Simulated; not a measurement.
**NaCl: convergence and level of theory in optics**

How far do the settings move the optical read-outs of NaCl? The cell comes from an older database entry, whose edges can differ from later determinations, mostly by under a per cent.

Program: an electronic-structure code. Level of theory: DFT, PBE, plane-wave PAW, default files, scalar-relativistic, independent-particle optical response without local fields. Results are calculated unless marked as measured.

The database entry behind the starting cell differs from later determinations by our own check (an axis about 0.4 % short against later determinations), so it need not match the best structure at ambient conditions.

In doubt: masses and optical values from hybrid runs of this build are listed as unsure, which bears on optical spectra.

## 1. The starting structure

It takes space group Fm-3m (No. 225, cubic). Conventional cell: a = 5.620 Å, b = 5.620 Å, c = 5.620 Å, α = 90.00°, β = 90.00°, γ = 90.00°. Nearest to Cl lie 6 Na at 2.81 Å. Nearest to Na lie 6 Cl at 2.81 Å. Farther neighbours and most contacts between anions are not listed.

## 2. Spectrum

The spectrum is a sum over vertical transitions between filled and empty bands at the fixed density, so many empty bands are needed.

The input, input.yaml:

```yaml
crystal:
  lattice:
    - [0.0, 2.81, 2.81]
    - [2.81, 0.0, 2.81]
    - [2.81, 2.81, 0.0]
  atoms:
    - { symbol: Cl, position: [0.5, 0.5, 0.5] }
    - { symbol: Na, position: [0.0, 0.0, 0.0] }
kpoints:
  mp_grid: { grid: [7, 7, 7] }
scf:
  occupations: { method: fixed }
hamiltonian:
  xc: pbe
  pseudopotentials: { kind: paw }
output:
  optics:
    e_range: [0, 20]
    de: 0.05
    sigma: 0.15
    nscf_kmesh: { grid: [8, 8, 8] }
    bands: { spectra_wanted_up_to: 20 }
```

Launch:

```bash
$ dft run input.yaml --threads 4 --pin off --max-ram 8192MiB --backend cpu --events-out ev --progress --plain --runs-dir out
```

Numbers of over 12 decimals in the logs are rounded to 6 here.

What it wrote:

```text
[...]
Crystal: 2 atoms, lattice volume = 44.376 Å³
Basis set: ecut = 420 eV, 893 PW (Γ)
Bands: 12, of which v1, the nominal top of the filled ones, is band 8 counted from 1 (7 counted from 0)
[...]
Space group: Fm-3m (ITA 225), of the structure as read, at distance tolerance 3.5e-5 Å
k-points: 20 of 343
[...]
preconditioner: auto → none  [insulator: Δε(μ)=5.147 eV  Ē_g=20.969 eV  n_scr=14 (ndim 8)  ℏωp=20.9 eV  f_vac=0.032  ε∞_Penn≈2.0]
[...]
SCF 1 converged in 10 iterations: F = -2569.549270 eV  dr2 = 3.08e-14
[...]
SCF converged after 10 iterations
Free energy (F): -2569.549270 eV
[...]
Fermi energy:    1.186453 eV
[...]
(head of the table of spectra)
# eps_inf(xx yy zz) = 2.759417 2.759417 2.759417
# eps_inf_bands = all
# eps_inf_summed_bands(xx yy zz) = 2.730567 2.730567 2.730567
# eps_inf_completed(xx yy zz) = 2.759417 2.759417 2.759417
# k_sum = mesh_cells
# eps2_relative_error = 0.0006
# eps_inf_relative_error = 0.0038
# f_sum_n_eff(xx yy zz) = 8.183654 8.183654 8.183654 of n_electrons = 16.000000
# f_sum_n_eff_momentum_only(xx yy zz) = 9.720227 9.720227 9.720227
# n_bands = 28
# n_bands_set_by = photon_energy
# valid_up_to_ev = 29.438134
# evaluated_top_ev = 84.150000
# all_electron_strengths = true
# band_completion = completed
# lanczos_steps = 6
# wanted_up_to_ev = 20.000000
# change_inside_cells = 0.0002 (estimated)
```

It took 2.9 s on 4 threads of Arm Neoverse V2, shared host; peak memory 0.51 GiB; 9.9 s of CPU time.

Read-outs, printed or worked out from the files:

```
electronic dielectric constant ε∞, mean over x, y and z (by symmetry where fewer were run) : 2.759
absorption onset, first axis (α over 10⁴ cm⁻¹, or the direct gap if that lies higher)      : 5.149 eV
main peak of Im epsilon, first axis                                                        : 10.81 eV
least direct gap on the mesh                                                               : 5.149 eV
bands summed                                                                               : 28
spectra valid up to                                                                        : 29.44 eV
program's estimate of the k-sum error in Im epsilon                                        : 0.06 %
electrons in the f-sum                                                                     : 8.184
```

Table of Im ε, any direction by photon energy; read off at these points:

| photon energy (eV) | Im ε, any direction |
| --- | --- |
| 4.50 | 0 |
| 5.00 | 0.0130 |
| 5.50 | 0.469 |
| 6.00 | 0.713 |
| 6.50 | 0.920 |
| 7.00 | 1.22 |
| 7.50 | 2.36 |
| 8.00 | 2.88 |
| 8.50 | 4.34 |
| 8.80 | 4.80 |
| 9.00 | 4.40 |
| 9.50 | 3.43 |
| 10.00 | 3.80 |
| 10.50 | 4.36 |
| 10.80 | 4.83 |
| 11.00 | 4.48 |
| 11.50 | 3.89 |
| 12.00 | 2.57 |
| 12.50 | 2.06 |
| 13.00 | 1.72 |
| 13.50 | 1.43 |
| 14.00 | 0.899 |
| 14.50 | 0.860 |
| 15.00 | 0.937 |
| 15.50 | 0.737 |
| 16.00 | 0.769 |
| 16.50 | 0.711 |
| 17.00 | 0.662 |
| 17.50 | 0.682 |
| 18.00 | 0.709 |
| 18.50 | 0.675 |
| 19.00 | 0.417 |
| 19.50 | 0.353 |
| 20.00 | 0.360 |

## 3. Base functional on a coarse mesh, 7×7×7

A hybrid is affordable only on a coarse mesh and without interpolation, so the base functional is run as a yardstick in that way too.

input.yaml, the sections that differ from step 2:

```yaml
kpoints:
  mp_grid: { grid: [5, 5, 5] }
scf:
  occupations: { method: fixed }
  n_extra_bands: 12
output:
  optics:
    e_range: [0, 12]
    de: 0.05
    sigma: 0.2
    nscf_kmesh: { grid: [7, 7, 7] }
    kdotp_interpolation: "off"
    bands: scf
# crystal, hamiltonian: as in step 2
```

What it wrote:

```text
[...]
Crystal: 2 atoms, lattice volume = 44.376 Å³
Basis set: ecut = 420 eV, 893 PW (Γ)
Bands: 20, of which v1, the nominal top of the filled ones, is band 8 counted from 1 (7 counted from 0)
[...]
k-points: 10 of 125
[...]
SCF 1 converged in 10 iterations: F = -2569.549079 eV  dr2 = 6.11e-15
[...]
SCF converged after 10 iterations
Free energy (F): -2569.549079 eV
[...]
Fermi energy:    1.186779 eV
[...]
(head of the table of spectra)
# eps_inf(xx yy zz) = 2.713918 2.713918 2.713918
# eps_inf_bands = summed_by_request
# eps_inf_summed_bands(xx yy zz) = 2.713918 2.713918 2.713918
# k_sum = mesh_points (output.optics.kdotp_interpolation: off)
# eps_inf_relative_error = 0.0093
# f_sum_n_eff(xx yy zz) = 7.283105 7.283105 7.283105 of n_electrons = 16.000000
# f_sum_n_eff_momentum_only(xx yy zz) = 8.937645 8.937645 8.937645
# n_bands = 20
# valid_up_to_ev = 20.529336
# evaluated_top_ev = 75.450000
# all_electron_strengths = true
```

Wall time 0.94 s (4 threads); peak memory 0.26 GiB; 2.4 s of CPU time.

Read-outs, printed or worked out from the files:

| Quantity | Value |
| --- | --- |
| electronic dielectric constant ε∞, mean over x, y and z (by symmetry where fewer were run) | 2.714 |
| bands summed | 20 |
| spectra valid up to | 20.53 eV |
| electrons in the f-sum | 7.283 |

The sum runs over mesh points 0.28 Å⁻¹ apart with no interpolation, so peaks are partly noise of the mesh and static values carry its error.

The runs together. Table of Im ε by photon energy; read off at these points:

| photon energy (eV) | base run | base functional on a coarse mesh, 7×7×7 |
| --- | --- | --- |
| 4.0 | 0 | 0 |
| 5.0 | 0.0130 | 0.145 |
| 6.0 | 0.713 | 1.03 |
| 7.0 | 1.22 | 1.77 |
| 8.0 | 2.88 | 4.20 |
| 8.8 | 4.80 | 4.00 |
| 9.0 | 4.40 | 4.76 |
| 9.4 | 3.53 | 4.80 |
| 10.0 | 3.80 | 3.16 |
| 10.8 | 4.83 | 4.9 |
| 11.0 | 4.48 | 3.90 |
| 12.0 | 2.57 | 3.38 |
| 13.0 | 1.72 | - |
| 14.0 | 0.899 | - |
| 15.0 | 0.937 | - |
| 16.0 | 0.769 | - |
| 17.0 | 0.662 | - |
| 18.0 | 0.709 | - |
| 19.0 | 0.417 | - |
| 20.0 | 0.360 | - |

ε∞ goes from 2.76 to 2.71 and the least direct gap stays at 5.15 eV, in 32 % of the base run's time. The lines are 0.2 eV wide here and 0.15 eV there, which moves peaks by itself. This run lacks the estimate for the higher bands; the summed bands alone gave 2.73 in the other.

## 4. Hybrid HSE06

With a share of exact exchange the empty bands move up; the electron-hole attraction is still left out at this level.

This step: DFT, HSE06, plane-wave PAW, default files, scalar-relativistic, independent-particle optical response without local fields.

input.yaml, as its differences from that of step 3:

```diff
@@ -14,3 +14,3 @@
 hamiltonian:
-  xc: pbe
+  xc: hse06
   pseudopotentials: { kind: paw }
@@ -22,3 +22,2 @@
     nscf_kmesh: { grid: [7, 7, 7] }
-    kdotp_interpolation: "off"
     bands: scf
```

What it wrote:

```text
[...]
Crystal: 2 atoms, lattice volume = 44.376 Å³
Basis set: ecut = 420 eV, 893 PW (Γ)
Bands: 20, of which v1, the nominal top of the filled ones, is band 8 counted from 1 (7 counted from 0)
[...]
k-points: 10 of 125
[...]
SCF 3 converged in 6 iterations: F = -2570.497107 eV  dr2 = 2.75e-13
[...]
SCF 4 converged in 2 iterations: F = -2570.497107 eV  dr2 = 1.65e-12
[...]
Free energy (F): -2570.497107 eV
[...]
Fermi energy:    0.193737 eV
[...]
(head of the table of spectra)
# eps_inf(xx yy zz) = 2.415229 2.415229 2.415229
# eps_inf_bands = summed_by_request
# eps_inf_summed_bands(xx yy zz) = 2.415229 2.415229 2.415229
# k_sum = mesh_points (a hybrid's exchange is known at the k-points alone)
# f_sum_n_eff(xx yy zz) = 8.127334 8.127334 8.127334 of n_electrons = 16.000000
# f_sum_n_eff_momentum_only(xx yy zz) = 7.801900 7.801900 7.801900
# n_bands = 20
# valid_up_to_ev = 17.098285
# evaluated_top_ev = 81.450000
# all_electron_strengths = true
```

Run time: 2 min. Hardware: 4 threads; peak memory 0.72 GiB.

Read-outs, printed or worked out from the files:

| Quantity | Value |
| --- | --- |
| electronic dielectric constant ε∞, mean over x, y and z (by symmetry where fewer were run) | 2.415 |
| least direct gap on the mesh | 6.526 eV |
| spectra valid up to | 17.10 eV |
| electrons in the f-sum | 8.127 |

The sum runs over mesh points 0.28 Å⁻¹ apart with no interpolation, so peaks are partly noise of the mesh and static values carry its error.

The Im ε has structure finer than the step of the table below, so its rows give means over 0.25 eV, whole bins alone (the curve runs from 0 to 12 eV). Peaks (eV: height): yardstick 5.850: 1.15, 7.200: 2.39, 8.100: 4.71, 9.350: 4.96, 10.750: 5.02, 11.300: 4.79, 11.900: 3.63; hybrid HSE06 7.250: 0.954, 8.650: 2.14, 9.500: 4.03, 10.800: 4.53.

The runs together. Im ε against photon energy; means over each step:

| photon energy (eV) | yardstick | hybrid HSE06 |
| --- | --- | --- |
| 4.50 | 5.4e-5 | 0 |
| 4.75 | 0.0105 | 0 |
| 5.00 | 0.145 | 0 |
| 5.25 | 0.182 | 0 |
| 5.50 | 0.131 | 0 |
| 5.75 | 0.840 | 0 |
| 6.00 | 1.03 | 8.0e-4 |
| 6.25 | 0.651 | 0.0415 |
| 6.50 | 0.490 | 0.171 |
| 6.75 | 1.01 | 0.0776 |
| 7.00 | 1.78 | 0.299 |
| 7.25 | 2.16 | 0.879 |
| 7.50 | 1.43 | 0.767 |
| 7.75 | 2.10 | 0.420 |
| 8.00 | 4.06 | 0.547 |
| 8.25 | 4.39 | 1.05 |
| 8.50 | 3.47 | 1.73 |
| 8.75 | 3.63 | 1.89 |
| 9.00 | 4.65 | 1.21 |
| 9.25 | 4.70 | 2.30 |
| 9.50 | 3.97 | 3.83 |
| 9.75 | 3.34 | 3.48 |
| 10.00 | 3.28 | 3.40 |
| 10.25 | 3.93 | 3.53 |
| 10.50 | 4.29 | 4.25 |
| 10.75 | 4.83 | 4.41 |
| 11.00 | 4.08 | 3.62 |
| 11.25 | 4.59 | 2.58 |
| 11.50 | 3.61 | 2.72 |
| 11.75 | 3.25 | 3.31 |

Against “base functional on a coarse mesh, 7×7×7”: ε∞ goes from 2.71 to 2.42 and the least direct gap goes from 5.15 to 6.53 eV, at 129 times that run's time.

## 5. Functional LDA

Another local or semilocal functional on the same cell shows how much of the result is the choice of functional.

This step: DFT, LDA, plane-wave PAW, default files, scalar-relativistic, independent-particle optical response without local fields.

The input, input.yaml:

```yaml
crystal:
  lattice:
    - [0.0, 2.81, 2.81]
    - [2.81, 0.0, 2.81]
    - [2.81, 2.81, 0.0]
  atoms:
    - { symbol: Cl, position: [0.5, 0.5, 0.5] }
    - { symbol: Na, position: [0.0, 0.0, 0.0] }
kpoints:
  mp_grid: { grid: [7, 7, 7] }
scf:
  occupations: { method: fixed }
hamiltonian:
  xc: lda
  pseudopotentials: { kind: paw }
output:
  optics:
    e_range: [0, 20]
    de: 0.05
    sigma: 0.15
    nscf_kmesh: { grid: [8, 8, 8] }
    bands: { spectra_wanted_up_to: 20 }
```

What it wrote:

```text
[...]
Crystal: 2 atoms, lattice volume = 44.376 Å³
Basis set: ecut = 420 eV, 893 PW (Γ)
Bands: 12, of which v1, the nominal top of the filled ones, is band 8 counted from 1 (7 counted from 0)
[...]
k-points: 20 of 343
[...]
SCF 1 converged in 8 iterations: F = -2514.304901 eV  dr2 = 5.47e-12
[...]
SCF converged after 8 iterations
Free energy (F): -2514.304901 eV
[...]
Fermi energy:    0.943359 eV
[...]
(head of the table of spectra)
# eps_inf(xx yy zz) = 2.891065 2.891065 2.891065
# eps_inf_bands = all
# eps_inf_summed_bands(xx yy zz) = 2.863129 2.863129 2.863129
# eps_inf_completed(xx yy zz) = 2.891065 2.891065 2.891065
# k_sum = mesh_cells
# eps2_relative_error = 0.0006
# eps_inf_relative_error = 0.0038
# f_sum_n_eff(xx yy zz) = 8.269948 8.269948 8.269948 of n_electrons = 16.000000
# f_sum_n_eff_momentum_only(xx yy zz) = 9.827983 9.827983 9.827983
# n_bands = 29
# n_bands_set_by = photon_energy
# valid_up_to_ev = 30.461799
# evaluated_top_ev = 83.850000
# all_electron_strengths = true
# band_completion = completed
# lanczos_steps = 6
# wanted_up_to_ev = 20.000000
# change_inside_cells = 0.0002 (estimated)
```

Wall time 2.9 s (4 threads); peak memory 0.51 GiB.

Numbers from this step:

```
electronic dielectric constant ε∞, mean over x, y and z (by symmetry where fewer were run) : 2.891
absorption onset, first axis (α over 10⁴ cm⁻¹, or the direct gap if that lies higher)      : 4.732 eV
main peak of Im epsilon, first axis                                                        : 8.476 eV
least direct gap on the mesh                                                               : 4.732 eV
bands summed                                                                               : 29
spectra valid up to                                                                        : 30.46 eV
electrons in the f-sum                                                                     : 8.270
```

The Im ε has structure finer than the step of the table below, so its rows give means over 1 eV, whole bins alone (the curve runs from 0 to 20 eV). Peaks (eV: height): base run 8.8: 4.80, 10.8: 4.83; functional LDA 8.5: 4.92, 10.6: 4.83.

The runs together. The Im ε by photon energy; means over each step:

| photon energy (eV) | base run | functional LDA |
| --- | --- | --- |
| 4 | 0 | 9.0e-5 |
| 5 | 0.117 | 0.387 |
| 6 | 0.707 | 0.946 |
| 7 | 1.34 | 2.12 |
| 8 | 3.24 | 4.01 |
| 9 | 4.19 | 3.88 |
| 10 | 3.81 | 4.25 |
| 11 | 4.41 | 4.06 |
| 12 | 2.71 | 2.30 |
| 13 | 1.71 | 1.50 |
| 14 | 0.970 | 0.857 |
| 15 | 0.851 | 0.766 |
| 16 | 0.764 | 0.702 |
| 17 | 0.667 | 0.619 |
| 18 | 0.687 | 0.692 |
| 19 | 0.445 | 0.442 |

ε∞ goes from 2.76 to 2.89, the least direct gap goes from 5.15 to 4.73 eV, the onset goes from 5.15 to 4.73 eV and the main peak, at 10.8 eV before, now lies at 8.48 eV (another peak of like height takes the lead), at about the same cost.

(Part 1 of 2 ends here.)

[Logs are printed without paths, hosts, clocks, repeated set-up lines and the standing remarks that a program may print on its own settings, such as how far it seeks lower states.]

[Hosts, paths, dates, database ids (printed as entryN), source tags and the programs' standing remarks are cut or masked in the printed files.]
